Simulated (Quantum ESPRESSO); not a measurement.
**CaO (Lime): converging a phonon run**

Which settings are enough for the phonons of CaO (Lime)?

Method: DFT LDA, scalar-relativistic, plane waves, PseudoDojo norm-conserving pseudopotentials, in Quantum ESPRESSO 7.5.

This is a report of a sequence of runs, with most program output left out.

## 1. The starting structure

Symmetry: Fm-3m, No. 225, cubic system. The conventional cell has a = 4.813 Å, b = 4.813 Å, c = 4.813 Å, α = 90.00°, β = 90.00°, γ = 90.00°. Nearest to Ca lie 6 O at 2.41 Å. O has 6 Ca at 2.41 Å nearest. Farther neighbours and most contacts between anions are not listed.

Coordinates:

```
CELL_PARAMETERS angstrom
-2.40650 0.00000 2.40650
0.00000 2.40650 2.40650
-2.40650 2.40650 0.00000
ATOMIC_POSITIONS crystal
Ca 0.00000 0.00000 0.00000
O 0.50000 0.50000 0.50000
```

## 2. A probe with smearing

A cheap run with smearing and empty bands tells whether the crystal has a gap, which decides between fixed occupations and smearing later on.

File probe.in:

```
&CONTROL
  calculation = 'scf'
  prefix      = 'x'
  outdir      = './tmp'
  pseudo_dir  = './pseudo'
  tprnfor     = .true.
  tstress     = .true.
  verbosity   = 'high'
/
&SYSTEM
  ibrav       = 2
  celldm(1)   = 9.09525184
  nat         = 2
  ntyp        = 2
  ecutwfc     = 92.0
  occupations = 'smearing'
  smearing    = 'gaussian'
  degauss     = 0.01
/
&ELECTRONS
  conv_thr         = 1.0d-07
  mixing_beta      = 0.7
  electron_maxstep = 100
/
ATOMIC_SPECIES
 Ca     40.0780  Ca.upf
 O      15.9990  O.upf
ATOMIC_POSITIONS crystal
 Ca     0.000000000   0.000000000   0.000000000
 O      0.500000000   0.500000000   0.500000000
K_POINTS automatic
 6 6 6 0 0 0
```

Started as:

```console
$ OMP_NUM_THREADS=1 mpirun -n 4 pw.x -nk 4 -in probe.in > probe.out
```

The job ended after 3 s (4 MPI ranks of Arm Neoverse V1, shared host).

Numbers from this step:

- volume per atom: 13.94 Å³
- pressure: -7.598 GPa
- gap on the k-mesh: 3.494 eV

A gap of 3.5 eV opens on this mesh, so the crystal is taken as an insulator; the start stands at -7.6 GPa.

## 3. Relaxing the cell and atoms

The relaxation runs at a cutoff a fifth above that of the response, since stress converges more slowly with the basis than frequencies do. Forces and stress are brought to rest with tight thresholds.

File relax.in:

```
&CONTROL
  calculation   = 'vc-relax'
  prefix        = 'x'
  outdir        = './tmp'
  pseudo_dir    = './pseudo'
  tprnfor       = .true.
  tstress       = .true.
  forc_conv_thr = 2.0d-05
  etot_conv_thr = 1.0d-07
  nstep         = 40
/
&SYSTEM
  ibrav       = 2
  celldm(1)   = 9.09525184
  nat         = 2
  ntyp        = 2
  ecutwfc     = 110
  occupations = 'fixed'
  nbnd        = 10
/
&ELECTRONS
  conv_thr         = 1.0d-11
  mixing_beta      = 0.7
  electron_maxstep = 100
/
&IONS
/
&CELL
  press_conv_thr = 0.2
/
ATOMIC_SPECIES
 Ca     40.0780  Ca.upf
 O      15.9990  O.upf
ATOMIC_POSITIONS crystal
 Ca     0.000000000   0.000000000   0.000000000
 O      0.500000000   0.500000000   0.500000000
K_POINTS automatic
 8 8 8 0 0 0
```

Started as:

```console
$ OMP_NUM_THREADS=1 mpirun -n 4 pw.x -nk 4 -in relax.in > relax.out
```

The job ended after 45 s (4 MPI ranks; 3 min of CPU time).

Relaxation path:

| step | energy less that of the first step (eV) | largest force (eV/Å) | pressure (GPa) | volume (Å³) |
| --- | --- | --- | --- | --- |
| 1 | 0.0000 | 0.0000 | -7.62 | 27.87 |
| 2 | -0.0378 | 0.0000 | -3.57 | 26.80 |
| 3 | -0.0466 | 0.0000 | 0.49 | 25.93 |
| 4 | -0.0468 | 0.0000 | -0.03 | 26.03 |
| 5 | -0.0468 | 0.0000 | 0.00 | 26.02 |
| 6 | -0.0468 | 0.0000 | 0.00 | 26.02 |

| conventional cell, symmetrised | before | after | change |
| --- | --- | --- | --- |
| a (Å) | 4.813 | 4.704 | -2.3 % |
| b (Å) | 4.813 | 4.704 | -2.3 % |
| c (Å) | 4.813 | 4.704 | -2.3 % |
| volume (Å³/atom) | 13.94 | 13.01 | -6.6 % |

The relaxed structure:

```
Ca O
1.0
    -2.35206    0.00000    2.35206
     0.00000    2.35206    2.35206
    -2.35206    2.35206    0.00000
Ca O
1 1
Direct
  0.00000 0.00000 0.00000
  0.50000 0.50000 0.50000
```

The last row of the table of steps is pw.x's closing run on a basis chosen anew for the final cell, so its energy can jump.

Read from the output:

```
volume per atom   : 13.01 Å³
pressure          : 0 GPa
gap on the k-mesh : 3.454 eV
```

The volume changes by -6.6 % from the cell with which this run began.

## 4. Ground state

Perturbation theory inherits every error of the wavefunctions, so the threshold is set near the limit of the arithmetic. With a gap, occupations are fixed, which also allows the response to an electric field.

File scf.in:

```
&CONTROL
  calculation = 'scf'
  prefix      = 'x'
  outdir      = './tmp'
  pseudo_dir  = './pseudo'
  tprnfor     = .true.
  tstress     = .true.
/
&SYSTEM
  ibrav       = 2
  celldm(1)   = 8.8895108
  nat         = 2
  ntyp        = 2
  ecutwfc     = 92.0
  occupations = 'fixed'
  nbnd        = 10
/
&ELECTRONS
  conv_thr         = 1.0d-12
  mixing_beta      = 0.7
  electron_maxstep = 100
/
ATOMIC_SPECIES
 Ca     40.0780  Ca.upf
 O      15.9990  O.upf
ATOMIC_POSITIONS crystal
 Ca     0.000000000   0.000000000   0.000000000
 O      0.500000000   0.500000000   0.500000000
K_POINTS automatic
 8 8 8 0 0 0
```

Started as:

```console
$ OMP_NUM_THREADS=1 mpirun -n 4 pw.x -nk 4 -in scf.in > scf.out
```

It took 7.2 s on 4 MPI ranks; 28 s of CPU time.

This step gave:

* pressure: -0.001 GPa

The cell stands at -0.001 GPa, close enough for phonons.

## 5. Zone-centre response

At q = 0 one unit cell holds all displacements; symmetry groups them into irreducible representations that are solved one by one. The response to a field gives ε∞ and the Born charges, which polar modes need.

File ph.in:

```
phonons
&INPUTPH
  prefix = 'x'
  outdir = './tmp'
  fildyn = 'g.dyn'
  tr2_ph = 1.0d-18
  epsil  = .true.
/
0.000000000000 0.000000000000 0.000000000000
```

Started as:

```console
$ OMP_NUM_THREADS=1 mpirun -n 4 ph.x -nk 4 -in ph.in > ph.out
```

Elapsed: 86 s, on 4 MPI ranks.

This step gave:

```
miss of the charge sum rule                                       : 1.50e-4 e
largest acoustic frequency at the zone centre before the sum rule : -0.76 cm⁻¹
highest optical zone-centre mode (no LO-TO term)                  : 290.9 cm⁻¹
lowest optical zone-centre mode                                   : 290.9 cm⁻¹
mean high-frequency dielectric constant                           : 3.869
largest Born charge in size (third of the trace)                  : 2.379 e
```

Born charge (rows field, columns displacement), before the sum rule (e), principal values of the symmetric part by kind of site:

| atom | atoms with these values | low | middle | high | mean |
| --- | --- | --- | --- | --- | --- |
| Ca1 | 1 | 2.38 | 2.38 | 2.38 | 2.38 |
| O2 | 1 | -2.38 | -2.38 | -2.38 | -2.38 |

In full for O2:

```
-2.38  0.00  0.00
 0.00 -2.38  0.00
 0.00  0.00 -2.38
```

High-frequency dielectric tensor:

```
3.87 0.00 0.00
0.00 3.87 0.00
0.00 0.00 3.87
```

The acoustic modes at Γ come out as far as 0.8 cm⁻¹ from zero, where they should vanish, a small numerical error; the Born charges miss their sum rule by 1.5e-4 e, which is good.

## 6. Zone-centre analysis

A rigid shift of the crystal must cost nothing, but grids and finite bases break this; the acoustic sum rule is imposed before the matrix is diagonalised again. With Born charges the intensities follow, and the static dielectric tensor.

File dynmat.in:

```
&INPUT
  fildyn = 'g.dyn'
  asr    = 'simple'
  fileig = 'dynmat.eig'
  lperm  = .true.
/
```

Started as:

```console
$ dynmat.x -in dynmat.in > dynmat.out
```

Run time: 0.45 s. Hardware: 1 thread.

Read from the output:

```yaml
mean_static_dielectric_constant: 14.93
```

Unit eigenvectors of the mass-weighted matrix after the sum rule; no LO-TO term. Modes at Γ, with each element's share of the kinetic energy:

| mode | frequency (cm⁻¹) | symmetry | Ca % | O % |
| --- | --- | --- | --- | --- |
| 1 | 0.0 | acoustic | 71 | 29 |
| 2 | 0.0 | acoustic | 71 | 29 |
| 3 | 0.0 | acoustic | 71 | 29 |
| 4 | 290.9 | T1u | 29 | 71 |
| 5 | 290.9 | T1u | 29 | 71 |
| 6 | 290.9 | T1u | 29 | 71 |

Displacements in mode 5 (290.9 cm⁻¹), the largest set to 1:
```
Ca1  0.00  0.00 -0.40
O2   0.00  0.00  1.00
```

Degenerate modes summed, no LO-TO term. Lines of the infrared spectrum (strongest = 100):

| position (cm⁻¹) | lines merged | label | IR intensity, relative |
| --- | --- | --- | --- |
| 291 | 3 | T1u | 100 |

Static dielectric tensor (ions relaxed, fixed cell):

```
14.93  0.00  0.00
 0.00 14.93  0.00
 0.00  0.00 14.93
```

The rule moves no optical mode by more than 0.1 cm⁻¹.

## 7. Modes along a direction of q (1 0 0)

A longitudinal polar mode sets up a macroscopic field that stiffens it; the term hangs on the direction from which q goes to zero.

File dynmat.in:

```
&INPUT
  fildyn = 'g.dyn'
  asr    = 'simple'
  fileig = 'dynmat.eig'
  q(1)   = 1.0
  q(2)   = 0.0
  q(3)   = 0.0
/
```

Started as:

```console
$ dynmat.x -in dynmat.in > dynmat.out
```

Run time: 0.45 s. Hardware: 1 thread.

Read from the output:

| Quantity | Value |
| --- | --- |
| highest mode moved by the LO-TO term | 571.3 cm⁻¹ |

Zone-centre frequencies as printed; negative means imaginary. Modes:

| mode | frequency (cm⁻¹) |
| --- | --- |
| 1 | 0 |
| 2 | 0 |
| 3 | 0 |
| 4 | 290.9 |
| 5 | 290.9 |
| 6 | 571.3 |

The field moves one mode, from 291 to 571 cm⁻¹; the others stay.

## 8. Self-consistent run for the response, k mesh 4×4×4

The response is a sum over the zone, so the k mesh is scanned at a fixed cell.

scf.in, as its differences from that of step 4:

```diff
@@ -29,2 +29,2 @@
 K_POINTS automatic
- 8 8 8 0 0 0
+ 4 4 4 0 0 0
```

Started as:

```console
$ OMP_NUM_THREADS=1 mpirun -n 4 pw.x -nk 4 -in scf.in > scf.out
```

Run time: 2.4 s. Hardware: 4 MPI ranks; 9.3 s of CPU time.

## 9. Zone-centre response, k mesh 4×4×4

It starts from a fresh copy of the ground state of step 8.

ph.in, as its differences from that of step 5:

```diff
@@ -4,3 +4,3 @@
   outdir = './tmp'
-  fildyn = 'g.dyn'
+  fildyn = 's.dyn'
   tr2_ph = 1.0d-18
```

Started as:

```console
$ OMP_NUM_THREADS=1 mpirun -n 4 ph.x -nk 4 -in ph.in > ph.out
```

Elapsed: 25 s, on 4 MPI ranks.

## 10. Ground state, k mesh 6×6×6

scf.in, as its differences from that of step 8:

```diff
@@ -29,2 +29,2 @@
 K_POINTS automatic
- 4 4 4 0 0 0
+ 6 6 6 0 0 0
```

Started as:

```console
$ OMP_NUM_THREADS=1 mpirun -n 4 pw.x -nk 4 -in scf.in > scf.out
```

Run time: 3.7 s. Hardware: 4 MPI ranks.

## 11. Zone-centre response, k mesh 6×6×6

It starts from a fresh copy of the ground state of step 10.

ph.in is that of step 9.

Started as:

```console
$ OMP_NUM_THREADS=1 mpirun -n 4 ph.x -nk 4 -in ph.in > ph.out
```

Run time: 47 s. Hardware: 4 MPI ranks.

## 12. Linear response at Γ, k mesh 8×8×8

It starts from a fresh copy of the ground state of step 4.

ph.in is that of step 11.

Wall time 85 s (4 MPI ranks).

The highest optical mode without the LO-TO term lies at 290.9 cm⁻¹, +0.3 from the run before.

## 13. Ground state, k mesh 10×10×10

scf.in, as its differences from that of step 10:

```diff
@@ -29,2 +29,2 @@
 K_POINTS automatic
- 6 6 6 0 0 0
+ 10 10 10 0 0 0
```

Started as:

```console
$ OMP_NUM_THREADS=1 mpirun -n 4 pw.x -nk 4 -in scf.in > scf.out
```

Run time: 11 s. Hardware: 4 MPI ranks; 43 s of CPU time.

## 14. Zone-centre response, k mesh 10×10×10

It starts from a fresh copy of the ground state of step 13.

ph.in is that of step 12.

Started as:

```console
$ OMP_NUM_THREADS=1 mpirun -n 4 ph.x -nk 4 -in ph.in > ph.out
```

It took 2.2 min on 4 MPI ranks; 8.6 min of CPU time.

The highest optical mode without the LO-TO term lies at 290.9 cm⁻¹, +0.0 from the run before.

## 15. Ground state, k mesh 12×12×12

scf.in, as its differences from that of step 13:

```diff
@@ -29,2 +29,2 @@
 K_POINTS automatic
- 10 10 10 0 0 0
+ 12 12 12 0 0 0
```

Started as:

```console
$ OMP_NUM_THREADS=1 mpirun -n 4 pw.x -nk 4 -in scf.in > scf.out
```

The job ended after 17 s (4 MPI ranks; 67 s of CPU time).

## 16. Zone-centre response, k mesh 12×12×12

It starts from a fresh copy of the ground state of step 15.

ph.in is that of step 14.

Started as:

```console
$ OMP_NUM_THREADS=1 mpirun -n 4 ph.x -nk 4 -in ph.in > ph.out
```

Wall time 3.2 min (4 MPI ranks); 13 min of CPU time.

The highest optical mode without the LO-TO term lies at 290.9 cm⁻¹, +0.0 from the run before.

## 17. Ground state, k mesh 14×14×14

scf.in, as its differences from that of step 15:

```diff
@@ -29,2 +29,2 @@
 K_POINTS automatic
- 12 12 12 0 0 0
+ 14 14 14 0 0 0
```

Started as:

```console
$ OMP_NUM_THREADS=1 mpirun -n 4 pw.x -nk 4 -in scf.in > scf.out
```

It took 20 s on 4 MPI ranks.

## 18. Zone-centre response, k mesh 14×14×14

It starts from a fresh copy of the ground state of step 17.

ph.in is that of step 16.

Started as:

```console
$ OMP_NUM_THREADS=1 mpirun -n 4 ph.x -nk 4 -in ph.in > ph.out
```

The job ended after 4.7 min (4 MPI ranks).

The highest optical mode without the LO-TO term lies at 290.9 cm⁻¹, +0.0 from the run before.

## 19. Self-consistent run for the response, k mesh 16×16×16

scf.in, as its differences from that of step 17:

```diff
@@ -29,2 +29,2 @@
 K_POINTS automatic
- 14 14 14 0 0 0
+ 16 16 16 0 0 0
```

Started as:

```console
$ OMP_NUM_THREADS=1 mpirun -n 4 pw.x -nk 4 -in scf.in > scf.out
```

Wall time 37 s (4 MPI ranks).

## 20. Zone-centre response, k mesh 16×16×16

It starts from a fresh copy of the ground state of step 19.

ph.in is that of step 18.

Started as:

```console
$ OMP_NUM_THREADS=1 mpirun -n 4 ph.x -nk 4 -in ph.in > ph.out
```

Wall time 6.5 min (4 MPI ranks); 26 min of CPU time.

The highest optical mode without the LO-TO term lies at 290.9 cm⁻¹, +0.0 from the run before.

## 21. The series together: k divisions

No sum rule. Series, by row:

| k divisions (longest) | mode 1 (cm⁻¹) | mode 2 (cm⁻¹) | mode 3 (cm⁻¹) | mode 4 (cm⁻¹) | mode 5 (cm⁻¹) | mode 6 (cm⁻¹) | mean ε∞ | pressure (GPa) | CPU time (s) |
| --- | --- | --- | --- | --- | --- | --- | --- | --- | --- |
| 4 | -2.2 | -2.2 | -2.2 | 284.9 | 284.9 | 284.9 | 4.029 | 0.06 | 109 |
| 6 | 1 | 1 | 1 | 290.6 | 290.6 | 290.6 | 3.884 | 0 | 202.4 |
| 8 | -0.76 | -0.76 | -0.76 | 290.9 | 290.9 | 290.9 | 3.869 | 0 | 369.5 |
| 10 | -0.99 | -0.99 | -0.99 | 290.9 | 290.9 | 290.9 | 3.868 | 0 | 560.6 |
| 12 | 1.25 | 1.25 | 1.25 | 290.9 | 290.9 | 290.9 | 3.868 | 0 | 844.8 |
| 14 | 1.04 | 1.04 | 1.04 | 290.9 | 290.9 | 290.9 | 3.868 | 0 | 1198 |
| 16 | 1.11 | 1.11 | 1.11 | 290.9 | 290.9 | 290.9 | 3.868 | 0 | 1697 |

Shifts of the modes along the series. Frequency less that of the tightest run, optical mode 1 against k divisions:

| k divisions | frequency less that of the tightest run, optical mode 1 (cm⁻¹) |
| --- | --- |
| 4.00 | -6.05 |
| 6.00 | -0.32 |
| 8.00 | -0.03 |
| 10.00 | -0.02 |
| 12.00 | 0 |
| 14.00 | 0 |
| 16.00 | 0 |

The optical modes lie up to 6.1 cm⁻¹ from the reference run of the series, and 0.00 cm⁻¹ in the run next to it. These are the frequencies of ph.x before the sum rule.

## 22. Results

```yaml
space_group_after_relaxation: Fm-3m
volume_per_atom: 13.0 Å³
gap_on_the_k_mesh: 3.45 eV
highest_optical_zone_centre_mode_no_lo_to_term: 290.9 cm⁻¹
highest_mode_moved_by_the_lo_to_term: 571.3 cm⁻¹
mean_high_frequency_dielectric_constant: 3.87
largest_born_charge_in_size_third_of_the_trace: 2.38 e
mean_static_dielectric_constant: 14.9
imaginary_optical_modes_at_the_zone_centre_no_q_mesh_in_this_session: none
shift_between_the_two_tightest_values_of_k_divisions: 0 cm⁻¹
```

**Reading.** The step to the tightest k divisions moves no mode (acoustic ones at Γ apart) by more than 0.05 cm⁻¹, and from k divisions 6 on these modes hold within 1 cm⁻¹ of the tightest run. Over the series in k divisions the highest listed mode runs from 284.9 to 290.9 cm⁻¹ and the CPU time spans a factor of 16. At the LDA level the optical modes of CaO (Lime) at the zone centre (no LO-TO term) lie at 291 cm⁻¹. Along the directions run, the highest mode that the macroscopic field moves lies at 571 cm⁻¹. Lattice motion raises the mean dielectric constant from 3.869 to 14.93. The Born charge of Ca is 2.379 e against a formal charge of +2, somewhat above it. The Lyddane-Sachs-Teller relation holds: (ωLO/ωTO)² is 3.86 and ε₀/ε∞ is 3.86. These are harmonic frequencies at zero temperature: anharmonic shifts and linewidths and thermal expansion are left out.

[Host names and launcher messages were left out of these logs when they were recorded.]

[Logs are printed without paths, hosts, clocks, repeated set-up lines and the standing remarks that a program may print on its own settings, such as how far it seeks lower states.]

[Hosts, paths, dates, database ids (printed as entryN), source tags and the programs' standing remarks are cut or masked in the printed files.]
